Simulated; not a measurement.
# The vacancy V_F in MgF2 (P4_2/mnm) at charge 0, part 2 of 2

How does the lattice of MgF2 (P4_2/mnm) respond to V_F at charge 0, and which states lie at the filling edge? The model is a cell of 72 host atoms with 1 F taken out.

Plane-wave PAW DFT, PBEsol and r2SCAN; relaxation and single points of a defect supercell.

So far: Set-up; Relaxation, PBEsol.

### 3. Single point

Level of this step: plane-wave PAW DFT, PBEsol; single point of a neutral defect supercell on the structure relaxed with PBEsol; PAW set soft_1.

The relaxed structure is kept and the sampling changed to a 2×2×2 shifted mesh. This run also reports how far each state near the gap is spread, and the spin density at the nuclei.

The sampling is now a 2×2×2 shifted mesh.

q0_M1.point/input.yaml

```yaml
crystal:
  checkpoint: "../q0_M1.relax.run"
  host: checkpoint
basis:
  ecutwfc: 420
  xc_grid: 2
hamiltonian:
  xc: pbesol
  pseudopotentials: { kind: paw, paw: { folder: soft_1 }, xc_functional: pbe }
kpoints:
  mp_grid: { grid: [2, 2, 2], shift: [0.5, 0.5, 0.5] }
magnetization:
  spin_polarized: true
  initial_magnetization: 1
  spin_locking: { lock_magnetization: hard }
scf:
  occupations: { method: fermi_dirac, width: 0.01 }
  max_iter: 100
output:
  forces: true
  eigenvalues: true
  charged_corrections:
    epsilon: [2.03, 2.03, 2.06]
    static_epsilon: [5.73, 5.73, 4.84]
    defect_position: [0.401731, 0.598269, 0.5]
  eigenstates: { localisation: true }
  populations: true
  efg: {}
checkpoint:
  read: "../q0_M1.relax.run"
  write: "../q0_M1.point.run"
  compress: false
  write_wavefunctions: false
  write_every: 100000
```

Command:

```bash
dft run input.yaml --threads 4 --pin off --max-ram 7536MiB --backend cpu --events-out ev --progress --plain --runs-dir out
```

Numbers of over 12 decimals in the logs are rounded to 6 here.

Output:

```text
[...]
crystal.checkpoint: the structure is that of <dir>, a `relax` run, at its step 4: its result, under pbesol at a charge of 0 e; 71 atoms read, 0 with a starting moment; crystal.structure_sha256 for this input is
[...]
Crystal: 71 atoms, lattice volume = 791.292 Å³
Basis set: ecut = 420 eV, 15483 PW (Γ), exchange–correlation on 128×128×128 points (8 copies of the dense FFT grid, shifted against one another)
Bands: 356, of which v1, the nominal top of the filled ones, is band 285 counted from 1 (284 counted from 0)
Symmetry: 1 space group operations
[...]
k-points: 4 of 8 (time reversal used)
[...]
Starting moments: Σ|m| = 1 μB on 71 of 71 sites; this step starts from the density that it was given
[...]
SCF iter   5: F=-83626.342204 eV  HF=-83626.342204 eV  |F-HF|=4.37e-11  |Δ(HF+E_count)|=   3.55e-9  Δρ=1.44e-7 (↑1.28e-7 ↓1.44e-7)  dr2=3.90e-10  dr2_m=1.70e-11  M=1.000 μB ∫|m|=1.013 μB  ethr=1.11e-12  ⟨swp⟩=3.0  Hψ=6168  notcnv=0
SCF 1 converged in 5 iterations: F = -83626.342204 eV  dr2 = 3.90e-10
[...]
SCF converged after 5 iterations
Magnetization: 1.0000 μB (285.0000 up, 284.0000 down)
Absolute magnetization: 1.0097 μB (∫|ρ↑−ρ↓|, with the PAW one-centre terms)
[...]
Per-site moments (μB) at R_I (Å): [(0.000362241, 0.821274), (3.876187299974175e-5, 0.819580), (0.000338847, 0.822304), [... 68 left out ...]
Free energy (F): -83626.342204 eV
[...]
Internal energy: -83626.342204 eV  (E = F + TS)
E sigma→0 (E₀):  -83626.342204 eV
Fermi energy:    8.003254 (↑ 8.520833, ↓ 5.366891) eV
[...]
--- Forces (eV/Å), atoms counted from 1 ---
  atom   1  Mg    -0.00322241     0.00076143     0.00378535
  atom   2  Mg     0.00050304    -0.00022287    -0.00721336
  [... 6 atoms left out ...]
  atom   9  F      0.00103734    -0.00974727    -0.00402226
  [... 5 atoms left out ...]
  atom  15  F      0.00165800    -0.00437119     0.00679534
  [... 9 atoms left out ...]
  atom  25  Mg     0.00053028     0.00023472    -0.00389619
  [... 1 atom left out ...]
  atom  27  F     -0.00618652     0.00821181    -0.00965934
  atom  28  F     -0.00595948     0.01120702    -0.01447531
  [... 3 atoms left out ...]
  atom  32  F     -0.00109403     0.00047276     0.01061789
  [... 1 atom left out ...]
  atom  34  F     -0.00589349     0.00225019     0.00796489
  [... 12 atoms left out ...]
  atom  47  F      0.00337173    -0.00552719     0.00147968
  [... 13 atoms left out ...]
  atom  61  Mg    -0.01493405     0.00981974     0.00032623
  [... 5 atoms left out ...]
  atom  67  Mg    -0.00986523     0.00426142    -0.00207748
  [... 4 atoms left out ...]
  max |Σ_I F_I| component: 1.83e-6 eV/Å
--- PAW observables at the nuclei: V_zz in 10²¹ V/m², potentials from the cell's mean, atoms counted from 1 ---
  [... 16 lines on atoms farther from the defect left out ...]
  atom   9  F  V_zz =    -5.030433   η = 0.3631   by run symmetry: allowed
            electrostatic potential = -735.429513 V   contact ρ = 3114.966062 e/Å³   contact ρ_s (e/Å³): all electrons +0.328489, valence +0.356082
  [... 10 lines on atoms farther from the defect left out ...]
  atom  15  F  V_zz =    -5.026024   η = 0.3614   by run symmetry: allowed
[...]
atom  25  Mg V_zz =    -0.976395   η = 0.6149   by run symmetry: allowed
[...]
atom  27  F  V_zz =    -4.899093   η = 0.3360   by run symmetry: allowed
[...]
atom  28  F  V_zz =    -4.905770   η = 0.3362   by run symmetry: allowed
[...]
atom  32  F  V_zz =    -4.900507   η = 0.3344   by run symmetry: allowed
[...]
atom  34  F  V_zz =    -4.895655   η = 0.3358   by run symmetry: allowed
[...]
atom  47  F  V_zz =    -5.459311   η = 0.5032   by run symmetry: allowed
[...]
atom  61  Mg V_zz =    +1.170747   η = 0.0871   by run symmetry: allowed
[...]
atom  67  Mg V_zz =    +1.153282   η = 0.0870   by run symmetry: allowed
[...]
--- Band table (eV; the first three rows and the last of 8) ---
[...]
[... further k-points left out ...]
--- Löwdin populations: 71 sites ---
  site symbol       q [e]    m [muB]
     0     Mg      8.3447     0.0008
     1     Mg      8.3444     0.0003
  [... 6 atoms left out ...]
     8      F      7.7787     0.0088
  [... 5 atoms left out ...]
    14      F      7.7787     0.0089
  [... 9 atoms left out ...]
    24     Mg      8.5098     0.1976
  [... 1 atom left out ...]
    26      F      7.7784     0.0092
    27      F      7.7784     0.0092
  [... 3 atoms left out ...]
    31      F      7.7784     0.0092
  [... 1 atom left out ...]
    33      F      7.7784     0.0092
  [... 12 atoms left out ...]
    46      F      7.7789     0.0180
  [... 13 atoms left out ...]
    60     Mg      8.4947     0.1797
  [... 5 atoms left out ...]
    66     Mg      8.4963     0.1814
  [... 4 atoms left out ...]
  spilling = 0.004765 (of n_electrons = 569.000000)
```

Elapsed: 3.7 min, on 4 threads of Arm Neoverse V1, shared host; peak memory 5.2 GiB.

Under PBEsol at a 2×2×2 shifted mesh the largest force component on this structure is 0.02 eV/Å.

From eigenstates.tsv, first k-point; energies on the run's zero. The participation number counts the atoms that a state is spread over, of 71; bands count from 0.

| spin | band | energy (eV) | occupation | participation | largest share on | share |
| --- | --- | --- | --- | --- | --- | --- |
| down | 278 | 1.719 | 1.00 | 30.1 | F65 | 0.07 |
| down | 279 | 1.730 | 1.00 | 33.5 | F17 | 0.05 |
| down | 280 | 1.779 | 1.00 | 29.0 | F71 | 0.07 |
| down | 281 | 1.794 | 1.00 | 36.2 | F4 | 0.04 |
| down | 282 | 1.805 | 1.00 | 33.6 | F17 | 0.05 |
| down | 283 | 1.999 | 1.00 | 46.2 | F71 | 0.03 |
| down | 284 | 8.733 | 0.00 | 13.7 | Mg25 | 0.15 |
| down | 285 | 9.956 | 0.00 | 60.1 | Mg67 | 0.04 |
| down | 286 | 10.729 | 0.00 | 57.5 | F47 | 0.03 |
| down | 287 | 10.791 | 0.00 | 56.1 | F33 | 0.03 |
| down | 288 | 11.325 | 0.00 | 49.1 | F6 | 0.04 |
| up | 279 | 1.726 | 1.00 | 32.7 | F17 | 0.05 |
| up | 280 | 1.775 | 1.00 | 28.7 | F71 | 0.07 |
| up | 281 | 1.789 | 1.00 | 35.5 | F4 | 0.05 |
| up | 282 | 1.801 | 1.00 | 33.0 | F17 | 0.06 |
| up | 283 | 1.995 | 1.00 | 45.9 | F45 | 0.03 |
| up | 284 | 7.272 | 1.00 | 7.8 | Mg25 | 0.20 |
| up | 285 | 9.775 | 0.00 | 68.0 | F39 | 0.02 |
| up | 286 | 10.660 | 0.00 | 52.9 | Mg25 | 0.05 |
| up | 287 | 10.696 | 0.00 | 50.3 | Mg67 | 0.04 |
| up | 288 | 11.222 | 0.00 | 49.3 | F6 | 0.04 |
| up | 289 | 11.631 | 0.00 | 37.9 | Mg61 | 0.07 |

Under PBEsol at the first k-point of a 2×2×2 shifted mesh, the highest filled state is spin up, spread over 8 of 71 atoms, and the lowest empty one, 1.46 eV above it, is spin down, spread over 14 of 71 atoms.

Löwdin populations of the atoms near the centre, and their excess over far atoms of the same element, which can also hold differences between inequivalent host sites (the log counts sites from 0):

| atom | distance from the centre (Å) | electrons | excess |
| --- | --- | --- | --- |
| Mg25 | 1.99 | 8.510 | 0.165 |
| Mg67 | 2.01 | 8.496 | 0.152 |
| Mg61 | 2.02 | 8.495 | 0.150 |
| F47 | 2.56 | 7.779 | 0.002 |
| F28 | 2.81 | 7.778 | 0.002 |
| F27 | 2.82 | 7.778 | 0.002 |
| F34 | 2.82 | 7.778 | 0.002 |
| F9 | 2.82 | 7.779 | 0.002 |

The atoms' spheres hold 0.18 of the 1 μB, none over 0.02 μB.

Isotropic hyperfine couplings from the contact spin densities (Fermi contact term with core polarisation, no dipolar part), the largest:

| atom | isotope | distance from the centre (Å) | contact spin density (e/Å³) | A (MHz) |
| --- | --- | --- | --- | --- |
| F47 | 19F | 2.56 | 0.617 | 384.8 |
| F70 | 19F | 2.83 | 0.330 | 205.7 |
| F15 | 19F | 2.82 | 0.330 | 205.7 |
| F64 | 19F | 2.82 | 0.329 | 205.0 |
| F9 | 19F | 2.82 | 0.328 | 204.8 |
| F27 | 19F | 2.82 | 0.312 | 194.3 |
| F28 | 19F | 2.81 | 0.311 | 194.2 |
| F34 | 19F | 2.82 | 0.311 | 194.2 |
| F32 | 19F | 2.82 | 0.310 | 193.5 |
| F33 | 19F | 3.08 | 0.204 | 127.3 |

### 4. Single point, r2SCAN

r2SCAN on the same structure is run to see how far the result rests on the functional, though not on the errors that semilocal functionals share; the sampling changes too, to one point at (¼, ¼, ¼), so differences hold both changes.

The sampling is now one point at (¼, ¼, ¼).

q0_M1.r2scan/input.yaml

```yaml
crystal:
  checkpoint: "../q0_M1.relax.run"
  host: checkpoint
basis:
  ecutwfc: 500
  xc_grid: 2
hamiltonian:
  xc: r2scan
  pseudopotentials: { kind: paw, paw: { folder: soft_1 } }
kpoints:
  mp_grid: { grid: [1, 1, 1], shift: [0.25, 0.25, 0.25] }
magnetization:
  spin_polarized: true
  initial_magnetization: 1
  spin_locking: { lock_magnetization: hard }
scf:
  occupations: { method: fermi_dirac, width: 0.01 }
  max_iter: 100
output:
  forces: true
  eigenvalues: true
  charged_corrections:
    epsilon: [2.03, 2.03, 2.06]
    static_epsilon: [5.73, 5.73, 4.84]
    defect_position: [0.401731, 0.598269, 0.5]
checkpoint:
  write: "../q0_M1.r2scan.run"
  compress: false
  write_wavefunctions: false
  write_every: 100000
```

Output:

```text
[...]
Warning: This run holds its total moment fixed (magnetization.spin_locking.lock_magnetization: hard) and mixes its density by anderson or broyden (scf.mixing.algorithm, typed or taken by auto). [...]
[...]
Crystal: 71 atoms, lattice volume = 791.292 Å³
Basis set: ecut = 500 eV, 20053 PW (Γ), exchange–correlation on 144×144×144 points (8 copies of the dense FFT grid, shifted against one another)
Bands: 356, of which v1, the nominal top of the filled ones, is band 285 counted from 1 (284 counted from 0)
Symmetry: 1 space group operations
[...]
k-points: 1
[...]
Starting moments: Σ|m| = 1 μB on 71 of 71 sites
[...]
--- Forces (eV/Å), atoms counted from 1 ---
  atom   1  Mg     0.00055060     0.00397987     0.00996626
  atom   2  Mg     0.00106917    -0.00015104    -0.00766962
  [... 6 atoms left out ...]
  atom   9  F      0.00697335    -0.02727020    -0.02180916
  [... 5 atoms left out ...]
  atom  15  F      0.00807416    -0.02107133     0.02444322
  [... 9 atoms left out ...]
  atom  25  Mg     0.03865260    -0.03755591    -0.00401991
  [... 1 atom left out ...]
  atom  27  F     -0.00505729     0.04233580    -0.02654016
  atom  28  F     -0.03972513     0.01151147    -0.03143754
  [... 3 atoms left out ...]
  atom  32  F      0.00031258     0.03431810     0.02714890
  [... 1 atom left out ...]
  atom  34  F     -0.03891078     0.00141966     0.02451898
  [... 12 atoms left out ...]
  atom  47  F      0.04155424    -0.04385161     0.00146709
  [... 13 atoms left out ...]
  atom  61  Mg    -0.03946013     0.03462270     0.04839759
  [... 5 atoms left out ...]
  atom  67  Mg    -0.03408351     0.02893501    -0.05037162
  [... 4 atoms left out ...]
  max |Σ_I F_I| component: 1.50e-2 eV/Å
--- Band table (eV) ---
[...]
[key lines of the parts left out:]
SCF converged after 15 iterations
Magnetization: 1.0000 μB (285.0000 up, 284.0000 down)
Free energy (F): -84424.489395 eV
Fermi energy:    8.022377 (↑ 8.701595, ↓ 5.175618) eV
```

Run time: 2.1 min. Hardware: 4 threads; peak memory 3.7 GiB.

Under r2SCAN at one point at (¼, ¼, ¼) the largest force component on this structure is 0.05 eV/Å. Filled and empty levels lie 1.79 eV apart, against 1.46 eV under PBEsol at the same k-points.

The atoms' spheres hold 0.19 of the 1 μB, none over 0.02 μB.

From the caveats of place-levels on the PBEsol run of this state at a 2×2×2 shifted mesh, each cut to its opening words:

- charge 0 (1 μB): flagged: stability check not made

### 5. Results

* charge: 0
* total moment: 1.00 μB, locked in the input
* energy gained in the first finished relaxation of this state as set up: 0.77 eV, from the randomly displaced start
* largest displacement from the ideal sites (PBEsol): 0.02 Å
* atoms nearest to the centre (PBEsol): Mg 1.99, Mg 2.01, Mg 2.02, F 2.56, F 2.81, F 2.82, F 2.82, F 2.82, F 2.82, F 2.82, F 2.82, F 2.83 Å
* highest filled state at the first k-point: spin up, spread over 8 of 71 atoms
* lowest empty state at the first k-point: 1.46 eV above it, spin down, spread over 14 of 71 atoms
* largest contact hyperfine coupling: 385 MHz (19F, F47)

In words: At charge 0 the cell relaxes by 0.77 eV from its start (a figure that depends in part on that start) in its first finished relaxation; after the last one (PBEsol) atoms stand up to 0.02 Å from the ideal sites; at the first k-point the highest filled state is spread over 8 of 71 atoms and the lowest empty one lies 1.46 eV above it. place-levels (PBEsol) holds charge 0 at 1 μB, and puts (+1/0) at 5.30 eV and (0/−1) at 6.32 eV above the valence top, with a gap of 6.89 eV. The energy fell by 0.765 eV from the randomly displaced start; against the sites as typed, F47 ends farthest off, by 0.02 Å, once the mean shift is taken out. Limits: PBEsol makes the gap too small and tends to spread out bound carriers.

[Logs are printed without paths, hosts, clocks, repeated set-up lines and the standing remarks that a program may print on its own settings, such as how far it seeks lower states.]

[Hosts, paths, dates, database ids (printed as entryN), source tags and the programs' standing remarks are cut or masked in the printed files.]

[A defect's name tells the site on which it was built; relaxed atoms can leave that site.]

[For some hosts the program warned that the k-mesh of the response run may be too coarse for force constants and the static dielectric constant; such warnings are not shown here.]
